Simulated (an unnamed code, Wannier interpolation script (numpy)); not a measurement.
# AgPt: Hall response under strain, part 2 of 2

Aim: follow the Hall conductivities of AgPt as the cell is strained.

unnamed code; PBE, plane waves, spinors with spin–orbit coupling; Wannier interpolation.

So far. Step 7 (Sums over the zone): The model follows the run's bands within 1.5 eV of the Fermi energy to 2.9 meV r.m.s. and 14 meV at worst, inside the 50 and 400 meV that were set as limits. Step 7 (Sums over the zone): On the meshes from coarse to fine the spin Hall component z:xy at 100 K reads 951, 1119 and 1167 (hbar/e) S/cm. The last step changes it by about 4 %.

## Step 8: The state with spin–orbit coupling, the unnamed code

Level of this step: PBE plane-wave DFT on spinors with spin-orbit coupling, PAW potentials (unnamed code).

The cell is changed (volume strain -0.030, counted from the unstrained cell), and the chain is run anew.

The cell differs from the one that the last finished run ended in (a 5.112 → 4.963 Å, b 5.112 → 4.963 Å, c 5.112 → 4.963 Å).

Input file input.yaml:

```yaml
crystal:
  lattice:
    - [1.383554, 0.79879528, 4.69855048]
    - [-1.383554, 0.79879528, 4.69855048]
    - [0.0, -1.59759055, 4.69855048]
  atoms:
    - { symbol: Ag, position: [0.0, 0.0, 0.0] }
    - { symbol: Pt, position: [0.5, 0.5, 0.5] }
kpoints:
  mp_grid: { grid: [9, 9, 9] }
  band_path:
    path:
      - [0.0, 0.0, 0.0]
      - [0.5, 0.5, 0.5]
      - [0.8140646549, 0.1859353451, 0.5]
      - [0.4999999996, -0.1859353444, 0.1859353448]
      - [0.5000000002, 8.0e-10, 0.0]
      - [0.0, 0.0, 0.0]
    npoints: 15
scf:
  occupations: { method: fermi_dirac, width: 0.05 }
  n_extra_bands: 17
  max_iter: 120
hamiltonian:
  xc: pbe
magnetization:
  noncollinear: true
  spin_orbit: true
output:
  write_bands: true
  eigenvalues: true
checkpoint:
  write: ck
```

Started as:

```bash
dft run input.yaml --threads 2 --pin off --max-ram 5120MiB --backend cpu --events-out ev --progress --plain --runs-dir out
```

Numbers of over 12 decimals in the logs are rounded to 6 here.

What it wrote:

```text
[...]
Crystal: 2 atoms, lattice volume = 31.156 Å³
Basis set: ecut = 420 eV, 621 PW (Γ), FFT grids on a1−a3, a2−a3, a3
Bands: 54, of which v1, the nominal top of the filled ones, is band 37 counted from 1 (36 counted from 0)
Symmetry: 12 space group operations + 12 with time reversal
[...]
k-points: 85 of 729
[...]
k-point 0: bands = [... 33 lower, 18.4923, 19.8813, 19.8813, 20.1154, 20.1154, 20.5458, 20.5458, 25.4653, ... 13 higher]
  k-point 1: bands = [... 33 lower, 18.5341, 18.7454, 18.7454, 20.1246, 20.1246, 22.0425, 22.0425, 25.5529, ... 13 higher]
  k-point 2: bands = [... 33 lower, 18.0749, 19.1092, 19.1092, 19.8983, 19.8983, 23.6664, 23.6664, 26.3271, ... 13 higher]
  k-point 84: bands = [... 33 lower, 17.9554, 18.2691, 18.2691, 19.7057, 19.7057, 20.2632, 20.2632, 32.2414, ... 13 higher]
[key lines of the parts left out:]
SCF converged after 9 iterations
Magnetization: |M| = 0.0000 μB,  M = (+0.0000, +0.0000, +0.0000) μB
Free energy (F): -20150.601998 eV
Fermi energy:    20.808747 eV
```

Elapsed: 21 s, on 2 threads of Arm Neoverse V1, shared host; peak memory 0.6 GiB; 42 s of CPU time.

This step gave:

```
Fermi energy : 20.81 eV
```

The run, held to time reversal, converged; its Fermi energy lies at 20.81 eV on this program's zero.

## Step 9: Overlaps and projections

The Wannier step is made anew for this run.

Trial orbitals: Ag 5s, Ag 5p, Ag 4d, Pt 6s, Pt 6p and Pt 5d (36 spinor functions). The windows are counted from the Fermi energy of the run before: outer to 39.9 eV above it, frozen to 3.0 eV.

input.yaml, the sections that differ from step 8:

```yaml
kpoints:
  mp_grid: { grid: [9, 9, 9] }
checkpoint:
  read: ck
output:
  wannier:
    kmesh: [6, 6, 6]
    projections:
      - { species: Ag, l: s, shell: 5 }
      - { species: Ag, l: p, shell: 5 }
      - { species: Ag, l: d, shell: 4 }
      - { species: Pt, l: s, shell: 6 }
      - { species: Pt, l: p, shell: 6 }
      - { species: Pt, l: d, shell: 5 }
    seedname: w
    disentanglement: { window: [11.55, 60.69], frozen_window: [11.55, 23.81] }
# crystal, scf, hamiltonian, magnetization: as in step 8
```

What it wrote:

```text
[...]
Crystal: 2 atoms, lattice volume = 31.156 Å³
Basis set: ecut = 420 eV, 621 PW (Γ), FFT grids on a1−a3, a2−a3, a3
Bands: 54, of which v1, the nominal top of the filled ones, is band 37 counted from 1 (36 counted from 0)
Symmetry: 12 space group operations + 12 with time reversal
[...]
k-points: 85 of 729
[...]
k-point 0: bands = [... 33 lower, 18.4923, 19.8813, 19.8813, 20.1154, 20.1154, 20.5458, 20.5458, 25.4653, ... 13 higher]
  k-point 1: bands = [... 33 lower, 18.5341, 18.7453, 18.7453, 20.1245, 20.1245, 22.0425, 22.0425, 25.5529, ... 13 higher]
  k-point 2: bands = [... 33 lower, 18.0749, 19.1092, 19.1092, 19.8983, 19.8983, 23.6664, 23.6664, 26.3271, ... 13 higher]
  k-point 84: bands = [... 33 lower, 17.9555, 18.2691, 18.2691, 19.7057, 19.7057, 20.2632, 20.2632, 32.2414, ... 13 higher]
[key lines of the parts left out:]
SCF converged after 3 iterations
Magnetization: |M| = 0.0000 μB,  M = (+0.0000, +0.0000, +0.0000) μB
Free energy (F): -20150.601998 eV
Fermi energy:    20.808743 eV
```

Elapsed: 80 s, on 2 threads; peak memory 1.5 GiB.

The run wrote the overlaps, projections and energies for the next step.

## Step 10: Interpolation on dense meshes

The script again builds its own model from the overlaps and sums it.

Input file berry.in:

```
seed = w
model = projections
fermi_energy = 20.80875
temperature = 100
threads = 2
electrons = 21
meshes = 12 12 12  30 30 30  42 42 42
reduce_mesh = true
outer_window = 11.55 60.49
frozen_window = 11.55 23.81
subspace_iterations = 15
spread_steps = 150
start = atomic
l_leaves_out = 2 5  # p shells of the metals
broadening = 0.2
bands_file = bands.tsv
path = 0 0 0  0.5 0.5 0.5  0.81406465 0.18593535 0.5  0.5 -0.18593534 0.18593534  0.5 8e-10 0  0 0 0
check_window = 1.5
```

Started as:

```bash
python berry.py berry.in
```

What it wrote:

```text
Wannier interpolation of Berry-phase quantities

 bands 88, functions 36, k-points 216 (6 6 6), neighbours 8
 states in the outer window: 64 to 70; frozen: 20 to 24
 subspace: Omega_I = 28.0285 A^2 after 15 iterations; least singular value of the projections 7.61e-02; spread descent 65 steps; share on the trial orbitals 0.9924
 total spread 45.4294 A^2
   n      centre (A)                     spread (A^2)
   1    0.0000    0.0000    0.0000     1.5795
   2    0.0000    0.0000    0.0000     1.5795
   3    0.0000    0.0000    0.0000     2.0178
   4    0.0000    0.0000    0.0000     2.0178
   5    0.0000    0.0000    0.0000     1.9726
   6    0.0000    0.0000    0.0000     1.9726
[...]
sums are averaged over 24 operations of the point group (12 with time reversal)
 Fermi level of the model for 21 electrons at 100 K: 20.7728 eV (-36 meV from the typed one)

 bands on the path within 1.5 eV of the Fermi level: miss against the run's own, r.m.s. 3.5 meV, largest 17 meV (508 levels)
 model ready after 42 s

 anomalous Hall conductivity at the Fermi level (S/cm)
   mesh            T = 0: yz          zx          xy    |  T: yz          zx          xy       seconds   points summed
   12   12   12          0.0         0.0         0.0  |         0.0         0.0         0.0       2.8      1728
   30   30   30          0.0         0.0         0.0  |         0.0         0.0         0.0       6.5      4104
   42   42   42          0.0         0.0         0.0  |         0.0         0.0         0.0      14.3      9504
 mesh 12 12 12: spin Hall z:xy x:yz y:zx     858.4     723.4     639.0; orbital    1408.9    -200.3     481.9; Nernst   0.000   0.000   0.000
 mesh 30 30 30: spin Hall z:xy x:yz y:zx     960.9     671.3     585.0; orbital    1504.6    -245.4     498.4; Nernst   0.000   0.000   0.000
 mesh 42 42 42: spin Hall z:xy x:yz y:zx    1007.4     690.5     602.9; orbital    1485.1    -232.6     487.0; Nernst   0.000   0.000   0.000
 largest part removed by the averaging on the shifted mesh 12 12 12 (noise of model and mesh): ahc 0, shc 46, ohc 40

 at the Fermi level, T = 100 K: states below 21.011, density of states 1.339 /eV a cell
[...]
plasma energies xx yy zz (eV):    9.384    9.384    5.013
[...]
spin Hall conductivity ((hbar/e) S/cm); rows current, columns field
   x         3.8        0.0        0.0
             0.0       -3.8      690.5
             0.0     -602.9        0.0
   y         0.0       -3.8     -690.5
            -3.8        0.0        0.0
           602.9        0.0        0.0
   z         0.0     1007.4        0.0
         -1007.4        0.0        0.0
             0.0        0.0        0.0
 orbital (atom-centred) Hall conductivity ((hbar/e) S/cm); rows current, columns field
   x        18.8        0.0        0.0
             0.0      -18.8     -232.6
             0.0     -487.0        0.0
   y         0.0      -18.8      232.6
           -18.8        0.0        0.0
           487.0        0.0        0.0
   z         0.0     1485.1        0.0
         -1485.1        0.0        0.0
             0.0        0.0        0.0
[...]
done after 65 s
```

It took 66 s on 2 threads; peak memory 1 GiB; 92 s of CPU time.

Counting electrons on the dense mesh moves the Fermi energy by -36 meV from the typed one; the mesh and smearing of the self-consistent run and the miss of the model all enter. All sums of the script use the moved value.

The model follows the run's bands within 1.5 eV of the Fermi energy to 3.5 meV r.m.s. and 17 meV at worst, inside the 50 and 400 meV that were set as limits.

On the meshes from coarse to fine the spin Hall component z:xy at 100 K reads 858, 961 and 1007 (hbar/e) S/cm. The last step changes it by about 5 %.

## Step 11: Side by side

```csv
run,spin Hall conductivity ((hbar/e) S/cm),"miss along the path near the Fermi energy, r.m.s. (eV)",core-minutes
unstrained,1051,0.00280,5.8
volume strain +0.060,1167,0.00295,5.9
volume strain -0.030,1007,0.00350,5.6
```

The runs together, line z:xy. Spin Hall conductivity, z:xy against shift of the Fermi energy, zero at the neutral filling; values in (hbar/e) S/cm:

```csv
shift of the Fermi energy (eV),unstrained,volume strain +0.060,volume strain -0.030
-1.50,-130,98.2,-290
-1.40,-343,-48.1,-372
-1.30,-213,-275,-81
-1.20,-25.5,-108,-44.4
-1.10,195,63.7,240
-1.00,407,339,437
-0.90,604,576,644
-0.80,790,805,793
-0.65,1076,1028,1081
-0.55,1150,1170,1144
-0.45,1151,1168,1141
-0.35,1169,1253,1126
-0.25,1197,1292,1164
-0.15,1123,1206,1080
-0.05,1053,1166,1012
0.00,1051,1167,1007
0.05,1156,1257,1119
0.15,1213,1299,1161
0.25,1168,1298,1115
0.35,1315,1392,1272
0.45,1370,1286,1334
0.55,1129,1040,1174
0.65,995,899,1065
0.80,776,654,840
0.90,601,529,643
1.00,506,467,534
1.10,460,418,485
1.20,408,355,434
1.30,349,322,366
1.40,323,304,336
1.50,309,285,322
```

The three components z:xy, x:yz and y:zx, in (ħ/e) S/cm:

```csv
run,z:xy,x:yz,y:zx
unstrained,1051,676,589
volume strain +0.060,1167,651,563
volume strain -0.030,1007,690,603
```

## Step 12: What came out

```json
{
  "spin Hall conductivity z:xy, unstrained": "1051 (hbar/e) S/cm",
  "spin Hall conductivity z:xy, volume strain +0.060": "1167 (hbar/e) S/cm",
  "spin Hall conductivity z:xy, volume strain -0.030": "1007 (hbar/e) S/cm"
}
```

What this shows: The component that moves most, z:xy, spans 1007 to 1167 (ħ/e) S/cm over the 3 runs whose values stand. Atoms moved with the cell and were not relaxed. The key l_leaves_out is set in some of the runs alone, so the orbital Hall values in their logs rest on different operators. Only the intrinsic part is computed; wherever there are carriers, scattering adds side-jump and skew parts of either sign. The cell comes from a database of computed structures and need not be a phase that has been made.

[Logs and program files are shortened in this print: banners, set-up blocks, solver, clock and traceback lines can be left out without a mark of their own.]

[Logs are printed without paths, hosts, clocks, repeated set-up lines and the standing remarks that a program may print on its own settings, such as how far it seeks lower states.]

[Hosts, paths, dates, database ids (printed as entryN), source tags and the programs' standing remarks are cut or masked in the printed files.]

[Where a cell is said to come from a database of computed structures, the database is the Materials Project.]

[Lattice constants of own cells that a recipe calls measured were typed without a cited source.]
